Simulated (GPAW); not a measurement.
# Local fields in the dielectric function of KBr (Fm-3m), part 2 of 2

Wanted: the dielectric function of KBr (Fm-3m), with cost.

GPAW 26.7.0; PBE and many-body steps on it, plane waves.

So far. Step 3 (RPA response): The static value is 2.36. Step 4 (ALDA response): The static value is 2.57.

### Step 5. RPA response, local-field cutoff (8×8×8 mesh, 95 bands, screening to 15 eV, broadening 0.2 eV)

This step: linear response, RPA, on PBE, plane waves, PAW.

The input, run.py:

```python
import json
import numpy as np
from gpaw.mpi import world
from gpaw.response.df import DielectricFunction

df = DielectricFunction('full.gpw',
    ecut=15,
    nbands=95,
    eta=0.2,
    frequencies={'type': 'nonlinear', 'domega0': 0.05, 'omega2': 10.0},
    intraband=False,
    txt='df.txt')
res = {'optical': {}, 'eels': []}
for d in 'x':
    y0, y = df.get_dielectric_function(direction=d, xc='RPA', filename=None)
    res['optical'][d] = [y0.real, y0.imag, y.real, y.imag]
res['w'] = df.get_frequencies()
for q_c in [[0.5, 0, 0]]:
    res['eels'].append(df.get_eels_spectrum(q_c=q_c, xc='RPA', filename=None))

if world.rank == 0:
    with open('result.json', 'w') as f:
        json.dump(res, f, default=lambda x: x.tolist())
```

The run is started by

```sh
$ mpirun -n 4 gpaw python run.py
```

Numbers of over 12 decimals in the logs are rounded to 6 here.

The log of the run:

```text
Using integrator: PointIntegrator
NonLinearFrequencyDescriptor(from 0.000 to 92.610 eV, 384 points)
Nonperiodic BCs:  [False False False]
Using integrator: PointIntegrator
NonLinearFrequencyDescriptor(from 0.000 to 92.610 eV, 384 points)
Nonperiodic BCs:  [False False False]

Calculating chi0 body with:
    Ground state adapter containing:
    Number of spins: 1
    Number of kpoints: 512
    Number of irreducible kpoints: 29
    Number of completely occupied states: 8
    Number of partially occupied states: 8
    Occupied states memory: 1.6875 M / cpu

    Linear response parametrization:
    q_c: [0.0, 0.0, 0.0]
    Number of frequency points: 384
    Planewave cutoff: 15.0
    Number of bands: 95
    Number of planewaves: 15
    Broadening (eta): 0.2
    comm.size: 4
    kncomm.size: 4
    blockcomm.size: 1

    Memory estimate of potentially large arrays:
        chi0_wGG: 1.318359375 M / cpu
Integrating chi0 body.

Symmetries of q_c:
    Direct symmetries (Uq -> q): 48
    Indirect symmetries (TUq -> q): 0
In total 48 allowed symmetries.

  [... matrices ...]
29 groups of equivalent kpoints. 94.3359375% reduction.

Integral kind: spectral function

Calculating chi0 optical extensions with:
    Ground state adapter containing:
    Number of spins: 1
    Number of kpoints: 512
    Number of irreducible kpoints: 29
    Number of completely occupied states: 8
    Number of partially occupied states: 8
    Occupied states memory: 1.6875 M / cpu

    Linear response parametrization:
    Number of frequency points: 384
    Planewave cutoff: 15.0
    Number of bands: 95
    Number of planewaves: 15
    Broadening (eta): 0.2
Integrating chi0 head and wings.

Symmetries of q_c:
    Direct symmetries (Uq -> q): 48
    Indirect symmetries (TUq -> q): 0
In total 48 allowed symmetries.

  [... matrices ...]
29 groups of equivalent kpoints. 94.3359375% reduction.

Integral kind: spectral function wings

Calculating chi0 body with:
    Ground state adapter containing:
    Number of spins: 1
    Number of kpoints: 512
    Number of irreducible kpoints: 29
    Number of completely occupied states: 8
    Number of partially occupied states: 8
    Occupied states memory: 1.6875 M / cpu

    Linear response parametrization:
    q_c: [0.5, 0.0, 0.0]
    Number of frequency points: 384
    Planewave cutoff: 15.0
    Number of bands: 95
    Number of planewaves: 8
    Broadening (eta): 0.2
    comm.size: 4
    kncomm.size: 4
    blockcomm.size: 1

    Memory estimate of potentially large arrays:
        chi0_wGG: 0.375 M / cpu
Integrating chi0 body.

Symmetries of q_c:
    Direct symmetries (Uq -> q): 12
    Indirect symmetries (TUq -> q): 0
In total 12 allowed symmetries.

  [... matrices ...]
65 groups of equivalent kpoints. 87.3046875% reduction.

Integral kind: spectral function
```

Run time: 14 s. Hardware: 4 MPI ranks of Intel Xeon Platinum 8259CL at 2.50GHz (Skylake/Cascade Lake), shared host; peak memory 1 GiB; 54 s of CPU time.

This step gave:

| Item | Value |
| --- | --- |
| ε at zero frequency | 2.423 |
| the same without local fields | 2.826 |

The static value is 2.42.

The ε₂ has structure finer than the step of the table below, so its rows give means over 1 eV, whole bins alone (the curve runs from 0 to 39.8 eV). Peaks (eV: height): xx, no local fields 7.2: 4.01, 9.2: 4.00, 14.8: 1.60, 20.8: 1.83; xx, local fields 7.2: 2.56, 10.0: 2.81, 16.2: 1.12, 19.0: 1.12.

RPA, broadening 0.2 eV. Table of ε₂ by photon energy; means over each step:

| photon energy (eV) | xx, no local fields | xx, local fields |
| --- | --- | --- |
| 1 | 0.0108 | 0.00780 |
| 2 | 0.0247 | 0.0180 |
| 3 | 0.0491 | 0.0362 |
| 4 | 0.142 | 0.114 |
| 5 | 0.635 | 0.537 |
| 6 | 1.61 | 1.13 |
| 7 | 3.55 | 2.23 |
| 8 | 2.69 | 1.68 |
| 9 | 3.32 | 1.86 |
| 10 | 2.87 | 2.62 |
| 11 | 1.27 | 1.70 |
| 12 | 0.948 | 0.923 |
| 13 | 0.689 | 0.612 |
| 14 | 0.922 | 0.341 |
| 15 | 1.38 | 0.711 |
| 16 | 0.687 | 1.01 |
| 17 | 0.502 | 0.722 |
| 18 | 0.894 | 0.783 |
| 19 | 0.856 | 1.03 |
| 20 | 1.23 | 0.734 |
| 21 | 1.63 | 0.716 |
| 22 | 1.32 | 0.768 |
| 23 | 0.880 | 0.810 |
| 24 | 0.425 | 0.749 |
| 25 | 0.396 | 0.568 |
| 26 | 0.292 | 0.743 |
| 27 | 0.152 | 0.521 |
| 28 | 0.156 | 0.313 |
| 29 | 0.212 | 0.333 |
| 30 | 0.124 | 0.415 |
| 31 | 0.0892 | 0.281 |
| 32 | 0.0920 | 0.264 |
| 33 | 0.0662 | 0.198 |
| 34 | 0.0518 | 0.144 |
| 35 | 0.0434 | 0.109 |
| 36 | 0.0382 | 0.0895 |
| 37 | 0.0354 | 0.0816 |
| 38 | 0.0303 | 0.0662 |
| 39 | 0.0292 | 0.0556 |

### Step 6. RPA response, fewer bands (8×8×8 mesh, 10 bands, screening to 50 eV, broadening 0.2 eV)

Changes to run.py since step 5:

```diff
@@ -6,4 +6,4 @@
 df = DielectricFunction('full.gpw',
-    ecut=15,
-    nbands=95,
+    ecut=50,
+    nbands=10,
     eta=0.2,
@@ -17,3 +17,3 @@
 res['w'] = df.get_frequencies()
-for q_c in [[0.5, 0, 0]]:
+for q_c in []:
     res['eels'].append(df.get_eels_spectrum(q_c=q_c, xc='RPA', filename=None))
```

The run is started by

```sh
$ mpirun -n 4 gpaw python run.py
```

The log of the run:

```text
Using integrator: PointIntegrator
NonLinearFrequencyDescriptor(from 0.000 to 35.993 eV, 290 points)
Nonperiodic BCs:  [False False False]
Using integrator: PointIntegrator
NonLinearFrequencyDescriptor(from 0.000 to 35.993 eV, 290 points)
Nonperiodic BCs:  [False False False]

Calculating chi0 body with:
    Ground state adapter containing:
    Number of spins: 1
    Number of kpoints: 512
    Number of irreducible kpoints: 29
    Number of completely occupied states: 8
    Number of partially occupied states: 8
    Occupied states memory: 1.6875 M / cpu

[...]
Ground state adapter containing:
    Number of spins: 1
    Number of kpoints: 512
    Number of irreducible kpoints: 29
    Number of completely occupied states: 8
    Number of partially occupied states: 8
    Occupied states memory: 1.6875 M / cpu

    Linear response parametrization:
    Number of frequency points: 290
    Planewave cutoff: 50.0
    Number of bands: 10
    Number of planewaves: 59
    Broadening (eta): 0.2
Integrating chi0 head and wings.

Symmetries of q_c:
    Direct symmetries (Uq -> q): 48
    Indirect symmetries (TUq -> q): 0
In total 48 allowed symmetries.

  [... matrices ...]
29 groups of equivalent kpoints. 94.3359375% reduction.

Integral kind: spectral function wings
```

Run time: 5.9 s. Hardware: 4 MPI ranks; peak memory 0.59 GiB; 22 s of CPU time.

This step gave:

```yaml
eps_at_zero_frequency: 1.784
the_same_without_local_fields: 1.843
```

### Step 7. RPA response, scissors (8×8×8 mesh, 95 bands, screening to 50 eV, broadening 0.2 eV)

Changes to run.py since step 6:

```diff
@@ -7,3 +7,3 @@
     ecut=50,
-    nbands=10,
+    nbands=95,
     eta=0.2,
@@ -11,2 +11,3 @@
     intraband=False,
+    eshift=0.5,
     txt='df.txt')
```

The run is started by

```sh
$ mpirun -n 4 gpaw python run.py
```

The log of the run:

```text
Using integrator: PointIntegrator
NonLinearFrequencyDescriptor(from 0.000 to 92.610 eV, 384 points)
Nonperiodic BCs:  [False False False]
Using integrator: PointIntegrator
NonLinearFrequencyDescriptor(from 0.000 to 92.610 eV, 384 points)
Nonperiodic BCs:  [False False False]

Calculating chi0 body with:
    Ground state adapter containing:
    Number of spins: 1
    Number of kpoints: 512
    Number of irreducible kpoints: 29
    Number of completely occupied states: 8
    Number of partially occupied states: 8
    Occupied states memory: 1.6875 M / cpu

[...]
Ground state adapter containing:
    Number of spins: 1
    Number of kpoints: 512
    Number of irreducible kpoints: 29
    Number of completely occupied states: 8
    Number of partially occupied states: 8
    Occupied states memory: 1.6875 M / cpu

    Linear response parametrization:
    Number of frequency points: 384
    Planewave cutoff: 50.0
    Number of bands: 95
    Number of planewaves: 59
    Broadening (eta): 0.2
Integrating chi0 head and wings.

Symmetries of q_c:
    Direct symmetries (Uq -> q): 48
    Indirect symmetries (TUq -> q): 0
In total 48 allowed symmetries.

  [... matrices ...]
29 groups of equivalent kpoints. 94.3359375% reduction.

Integral kind: spectral function wings
```

It took 10 s on 4 MPI ranks; peak memory 1.1 GiB; 40 s of CPU time.

This step gave:

```
ε at zero frequency           : 2.297
the same without local fields : 2.731
```

The static value is 2.30.

### Step 8. RPA response, more bands than the file holds (8×8×8 mesh, 285 bands, screening to 30 eV, broadening 0.2 eV)

Changes to run.py since step 7:

```diff
@@ -6,4 +6,4 @@
 df = DielectricFunction('full.gpw',
-    ecut=50,
-    nbands=95,
+    ecut=30,
+    nbands=285,
     eta=0.2,
@@ -11,3 +11,2 @@
     intraband=False,
-    eshift=0.5,
     txt='df.txt')
```

The run is started by

```sh
$ mpirun -n 4 gpaw python run.py
```

The log of the run:

```text

--- the script ended with ---
AssertionError: (285, 110)
```

Wall time 14 s (4 MPI ranks); peak memory 0.59 GiB.

The run stopped with an error after 14 s.

The fault put into this input: more bands than the file holds.

### Step 9. The runs together

Times are wall times on 4 MPI ranks of Intel Xeon Platinum 8259CL at 2.50GHz (Skylake/Cascade Lake), shared host, good to a factor of about two.

```
                                                                                           run  ε(0)  without local fields   time
                                                                                  RPA response  2.36                  2.83   44 s
                                                                                 ALDA response  2.57                  2.83   16 s
RPA response, local-field cutoff (8×8×8 mesh, 95 bands, screening to 15 eV, broadening 0.2 eV)  2.42                  2.83   14 s
       RPA response, fewer bands (8×8×8 mesh, 10 bands, screening to 50 eV, broadening 0.2 eV)  1.78                  1.84  5.9 s
          RPA response, scissors (8×8×8 mesh, 95 bands, screening to 50 eV, broadening 0.2 eV)  2.30                  2.73   10 s
```

### Step 10. Summary of results

```yaml
rpa_response: ε(0) 2.36
alda_response: ε(0) 2.57
rpa_response_local_field_cutoff_8x8x8_mesh_95_bands_screening_to_15_ev_broadening_0p2_ev: ε(0) 2.42
rpa_response_fewer_bands_8x8x8_mesh_10_bands_screening_to_50_ev_broadening_0p2_ev: ε(0) 1.78
rpa_response_scissors_8x8x8_mesh_95_bands_screening_to_50_ev_broadening_0p2_ev: ε(0) 2.30
```

In the optical limit the electronic ε(0) is 2.36, against 2.83 without local fields. ALDA response: ε(0) = 2.57. RPA response, local-field cutoff (8×8×8 mesh, 95 bands, screening to 15 eV, broadening 0.2 eV): ε(0) = 2.42. RPA response, fewer bands (8×8×8 mesh, 10 bands, screening to 50 eV, broadening 0.2 eV): ε(0) = 1.78. RPA response, scissors (8×8×8 mesh, 95 bands, screening to 50 eV, broadening 0.2 eV): ε(0) = 2.30. ε(0) converges slowly with a Γ-centred mesh, and this one is not shown settled. Unless a shift is named, the levels are those of the density functional, and only a kernel with a long-range part can bind an exciton.

[Paths, hosts, dates, memory and timing lines, banners, echoed tables and standing remarks are left out of the program output.]

[Logs are printed without paths, hosts, clocks, repeated set-up lines and the standing remarks that a program may print on its own settings, such as how far it seeks lower states.]

[Runs of the session that timed out or met a known fault of the program may be left out.]

[Hosts, paths, dates, database ids (printed as entryN), source tags and the programs' standing remarks are cut or masked in the printed files.]
